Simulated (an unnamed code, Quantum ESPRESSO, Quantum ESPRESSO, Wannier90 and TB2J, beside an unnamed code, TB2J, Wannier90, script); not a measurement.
## TB2J couplings of NaVSe2 against the force theorem without a model

How far can couplings from a Wannier model of NaVSe2 be trusted?

Method: PBE, plane waves, collinear spins, in Quantum ESPRESSO, Wannier90 and TB2J, beside the unnamed code.

This account leaves out most program logs.

In doubt: couplings from runs with rigid moments are approximate, which bears on exchange couplings and what follows from them.

**1. Set-up**

It takes space group R-3m (No. 166, trigonal). Conventional cell: a = 3.763 Å, b = 3.763 Å, c = 20.312 Å, α = 90.00°, β = 90.00°, γ = 120.00°. Na has 6 Se at 2.94 Å nearest. Nearest to V lie 6 Se at 2.59 Å. Se has 3 V at 2.59 Å and 3 Na at 2.94 Å nearest. Farther neighbours and most contacts between anions are not listed.

The cell is taken from the Materials Project. The cell comes from a database of computed structures and need not be a phase that has been made.

**2. The magnetic state**

Isotropic couplings come from the two spin channels of a collinear state, so this run has no spin–orbit coupling. It also sets the energy scale for the windows.

Starting order: parallel moments.

scf.in reads:

```
&control
  calculation = 'scf', prefix = 'w', outdir = './tmp', pseudo_dir = './pseudo'
/
&system
  ibrav = 0, nat = 4, ntyp = 3
  ecutwfc = 66
  occupations = 'smearing', smearing = 'fd', degauss = 0.003675
  nbnd = 35
  nspin = 2
  starting_magnetization(2) = 0.231
/
&electrons
  conv_thr = 1e-09, mixing_beta = 0.4, mixing_mode = 'plain', electron_maxstep = 100
/
CELL_PARAMETERS angstrom
 1.88152728 1.08630028 6.77054485
 -1.88152728 1.08630028 6.77054485
 0.00000000 -2.17260057 6.77054485
ATOMIC_SPECIES
 Na 1.0 Na.upf
 V 1.0 V.upf
 Se 1.0 Se.upf
ATOMIC_POSITIONS crystal
 Na 0.50000000 0.50000000 0.50000000
 V 0.00000000 0.00000000 0.00000000
 Se 0.26388690 0.26388690 0.26388690
 Se 0.73611310 0.73611310 0.73611310
K_POINTS automatic
 5 5 5 0 0 0
```

Command:

```console
> OMP_NUM_THREADS=1 mpirun -n 2 pw.x -nk 2 -in scf.in > scf.out
```

Read from the output:

| Item | Value |
| --- | --- |
| Fermi energy | 9.082 eV |
| magnetization | 2 μB |
| absolute magnetization | 2.48 μB |

Spin moment in the sphere by atom:

```tsv
atom	spin moment in the sphere (μB)
Na1	0.00
V2	1.91
Se3	-0.09
Se4	-0.09
```

The run ends ferromagnetic, in the typed pattern.

**3. States on the Wannier mesh**

This interface needs every point of a uniform mesh, without symmetry, and many empty states for the outer window.

nscf.in reads:

```
&control
  calculation = 'nscf', prefix = 'w', outdir = './tmp', pseudo_dir = './pseudo', verbosity = 'low'
/
&system
  ibrav = 0, nat = 4, ntyp = 3
  ecutwfc = 66
  occupations = 'smearing', smearing = 'fd', degauss = 0.003675
  nbnd = 41
  nspin = 2
  starting_magnetization(2) = 0.231
  nosym = .true., noinv = .true.
/
&electrons
  conv_thr = 1e-09, mixing_beta = 0.4, mixing_mode = 'plain', electron_maxstep = 100, diago_full_acc = .true.
/
CELL_PARAMETERS angstrom
 1.88152728 1.08630028 6.77054485
 -1.88152728 1.08630028 6.77054485
 0.00000000 -2.17260057 6.77054485
ATOMIC_SPECIES
 Na 1.0 Na.upf
 V 1.0 V.upf
 Se 1.0 Se.upf
ATOMIC_POSITIONS crystal
 Na 0.50000000 0.50000000 0.50000000
 V 0.00000000 0.00000000 0.00000000
 Se 0.26388690 0.26388690 0.26388690
 Se 0.73611310 0.73611310 0.73611310
K_POINTS crystal
64
 0.0000000000 0.0000000000 0.0000000000 0.01562500
 0.0000000000 0.0000000000 0.2500000000 0.01562500
 0.0000000000 0.0000000000 0.5000000000 0.01562500
 ... (the rest of the uniform mesh)
```

Command:

```console
> OMP_NUM_THREADS=1 mpirun -n 2 pw.x -nk 2 -in nscf.in > nscf.out
```

**4. The interface to Wannier90, spin up**

Overlaps and projections are written for Wannier90; the same call with spin_component = 'down' serves the other channel.

pw2wan.in reads:

```
&inputpp
  outdir = './tmp', prefix = 'w', seedname = 'w_up'
  write_mmn = .true., write_amn = .true., spin_component = 'up'
/
```

Command:

```console
> OMP_NUM_THREADS=1 mpirun -n 2 pw2wannier90.x -in pw2wan.in > pw2wannier90_up.out
```

**5. Wannier90, spin up**

The subspace is chosen for smoothness across the zone with the frozen states kept; with no localisation steps the functions are the projections of the trial orbitals on that subspace.

w_up.win reads:

```
num_wann = 14
num_bands = 23
exclude_bands = 1-18
dis_win_max = 19.78
dis_froz_max = 11.08
dis_num_iter = 200
dis_conv_tol = 1e-7
dis_mix_ratio = 0.8
num_iter = 0
conv_tol = 1e-6
conv_window = 4
num_print_cycles = 50
guiding_centres = true
write_hr = true
write_xyz = true
begin projections
f=0.000000,0.000000,0.000000:s;d
f=0.263887,0.263887,0.263887:s;p
f=0.736113,0.736113,0.736113:s;p
end projections
begin unit_cell_cart
ang
 1.88152728 1.08630028 6.77054485
 -1.88152728 1.08630028 6.77054485
 0.00000000 -2.17260057 6.77054485
end unit_cell_cart
begin atoms_frac
Na 0.50000000 0.50000000 0.50000000
V 0.00000000 0.00000000 0.00000000
Se 0.26388690 0.26388690 0.26388690
Se 0.73611310 0.73611310 0.73611310
end atoms_frac
mp_grid = 4 4 4
begin kpoints
 0.0000000000 0.0000000000 0.0000000000
 0.0000000000 0.0000000000 0.2500000000
 0.0000000000 0.0000000000 0.5000000000
 ... (the rest of the uniform mesh)
end kpoints
```

Command:

```console
> OMP_NUM_THREADS=1 mpirun -n 2 wannier90.x w_up > wannier90_up.out
```

Numbers from this step:

| Item | Value |
| --- | --- |
| gauge-invariant spread | 18.30 Å² |
| diagonal spread | 0.01960 Å² |
| off-diagonal spread | 5.522 Å² |
| total spread | 23.84 Å² |

Interpolated by postw90 (geninterp) along a path through the zone, the model misses the run's bands near the Fermi energy by 20 meV r.m.s. (119 meV at most).

**6. Wannier90, spin down**

w_dn.win is the same file as w_up.win; the overlaps are those of the other spin channel.

Command:

```console
> OMP_NUM_THREADS=1 mpirun -n 2 wannier90.x w_dn > wannier90_dn.out
```

Read from the output:

| Item | Value |
| --- | --- |
| gauge-invariant spread | 18.55 Å² |
| diagonal spread | 0.01644 Å² |
| off-diagonal spread | 5.696 Å² |
| total spread | 24.26 Å² |

Interpolated by postw90 (geninterp) along a path through the zone, the model misses the run's bands near the Fermi energy by 25 meV r.m.s. (143 meV at most).

**7. Couplings by TB2J, mesh 7×7×7**

TB2J builds Green's functions from the two spin models and rotates the on-site exchange splitting of each magnetic atom.

Command:

```console
> OMP_NUM_THREADS=1 wann2J.py --posfile POSCAR --efermi 9.0824 --kmesh 7 7 7 --elements V --prefix_up w_up --prefix_down w_dn --emin -15.0 --nz 60 --rcut 8 --np 1 --output_path TB2J_results > tb2j.out
```

exchange.out, its first lines:

```text
==========================================================================================
Information:
Exchange parameters generated by TB2J 0.9.22
 Input from collinear Wannier90 data.
 Tight binding data from ./.
 Prefix of wannier function files:w_up and w_dn.
Warning: Please check if the noise level of Wannier function Hamiltonian to make sure it is much smaller than the exchange values.

Wannier90 WS interpolation: global ndegen Wigner-Seitz weights (scheme 1).

==========================================================================================
Cell (Angstrom):
1.88152728  1.08630028  6.77054485
-1.88152728  1.08630028  6.77054485
0.00000000  -2.17260057  6.77054485

==========================================================================================
Atoms:
(Note: charge and magmoms only count the wannier functions.)
Atom number        x             y             z       w_charge  w_magmom
Na1            -0.00000000    0.00000000   10.15581727    0.0000    0.0000
V1              0.00000000    0.00000000    0.00000000    4.4081    2.3183
Se1            -0.00000000    0.00000000    5.35997427    6.8194   -0.1373
Se2             0.00000000    0.00000000   14.95166027    6.8167   -0.1368
Total                                                    18.0442    2.0442

==========================================================================================
Orbitals used in decomposition:
The name of the orbitals for the decomposition:
V1 : ['orb_1', 'orb_2', 'orb_3', 'orb_4', 'orb_5', 'orb_6']

==========================================================================================
Exchange:
    i      j          R        J_iso(meV)          vector          distance(A)
----------------------------------------------------------------------------------------
   V1    V1    ( -1,   1,   0)  4.0809   (-3.763,  0.000,  0.000)  3.763
J_iso:  4.0809
Combined J tensor (meV) [J = Jiso*I + DMI_antisymmetric + Jani_symmetric]:
[[4.081 0.    0.   ]
 [0.    4.081 0.   ]
 [0.    0.    4.081]]
----------------------------------------------------------------------------------------
   V1    V1    (  1,  -1,   0)  4.0809   ( 3.763,  0.000,  0.000)  3.763
J_iso:  4.0809
Combined J tensor (meV) [J = Jiso*I + DMI_antisymmetric + Jani_symmetric]:
[[4.081 0.    0.   ]
 [0.    4.081 0.   ]
 [0.    0.    4.081]]
----------------------------------------------------------------------------------------
   V1    V1    ( -1,   0,   1)  4.3055   (-1.882, -3.259,  0.000)  3.763
J_iso:  4.3055
Combined J tensor (meV) [J = Jiso*I + DMI_antisymmetric + Jani_symmetric]:
[[4.305 0.    0.   ]
 [0.    4.305 0.   ]
 [0.    0.    4.305]]
----------------------------------------------------------------------------------------
   V1    V1    (  0,  -1,   1)  4.3055   ( 1.882, -3.259,  0.000)  3.763
J_iso:  4.3055
Combined J tensor (meV) [J = Jiso*I + DMI_antisymmetric + Jani_symmetric]:
[[4.305 0.    0.   ]
```

**8. The force theorem without a model**

The same theorem can be summed over the plane-wave states with the whole exchange field, which needs no model and serves as the reference.

input.yaml reads:

```yaml
crystal:
  lattice:
    - [1.8815272839, 1.0863002839, 6.7705448474]
    - [-1.8815272839, 1.0863002839, 6.7705448474]
    - [0.0, -2.1726005677, 6.7705448474]
  atoms:
    - { symbol: Na, position: [0.5, 0.5, 0.5] }
    - { symbol: V, position: [0.0, 0.0, 0.0], spin: 2.0 }
    - { symbol: Se, position: [0.2638869, 0.2638869, 0.2638869] }
    - { symbol: Se, position: [0.7361131, 0.7361131, 0.7361131] }
magnetization:
  spin_polarized: true
kpoints:
  mp_grid: { grid: [5, 5, 5] }
scf:
  occupations: { method: fermi_dirac, width: 0.1 }
  max_iter: 120
hamiltonian:
  xc: pbe
output:
  eigenstates:
    nscf_kmesh: { grid: [8, 8, 8] }
    top_band: c81
    exchange_couplings: { magnetic: [{ species: V }], moments: rigid }
```

Command:

```console
> dft run input.yaml --threads 2 --pin off --max-ram 5120MiB --backend cpu --events-out ev --progress --plain --runs-dir out
```

Elapsed: 79 s, on 2 threads; peak memory 0.98 GiB; 2.6 min of CPU time.

Both sets by shell (meV; means, or a range where the pairs of a shell differ clearly):

```tsv
pair	distance (Å)	pairs	TB2J	without a model
V-V	3.763	6	4.23	2.64
V-V	6.518	6	0.763 to 1.44	0.812
V-V	7.111	6	0.360	0.285
```

**9. Results**

```
J of V-V at 3.763 Å, TB2J (E = −Σ J e·e, ordered pairs) : 4.23 meV
J of V-V at 3.763 Å, without a model                    : 2.64 meV
r.m.s. difference over the listed pairs                 : 61 % of the reference
```

In words: For the strongest shell of the reference, V-V at 3.763 Å, TB2J gives 4.23 meV and the sum without a model 2.64 meV; over all listed pairs the two differ by 61 % of the reference (r.m.s.). Bonds that the symmetry of this state makes equal differ in TB2J by up to 18 % of its largest coupling, so the Wannier model or TB2J's handling of it breaks the symmetry, and the couplings can't be used. TB2J takes the on-site part of the exchange splitting and leaves out spin-dependent hoppings, so its couplings hang on the Wannier functions; known faults of TB2J with misplaced Wannier centres can add to a miss. The reference is free of that choice, but its convergence in the mesh wasn't tested. Potentials (norm-conserving and PAW), meshes and smearings (0.05 and 0.1 eV) differ too, and the largest site moments are 1.91 and 1.86 μB. Both rotate rigid moments at a frozen potential, which can miss size and sign. The typed state was kept; it was not shown to be the lowest, and a real sample may order otherwise.

[Logs and program files are shortened in this print: banners, set-up blocks, solver, clock and traceback lines can be left out without a mark of their own.]

[Logs are printed without paths, hosts, clocks, repeated set-up lines and the standing remarks that a program may print on its own settings, such as how far it seeks lower states.]

[Hosts, paths, dates, database ids (printed as entryN), source tags and the programs' standing remarks are cut or masked in the printed files.]

[Where a cell is said to come from a database of computed structures, the database is the Materials Project.]

[Lattice constants of own cells that a recipe calls measured were typed without a cited source.]

[This study's Quantum ESPRESSO runs used version 7.5.]
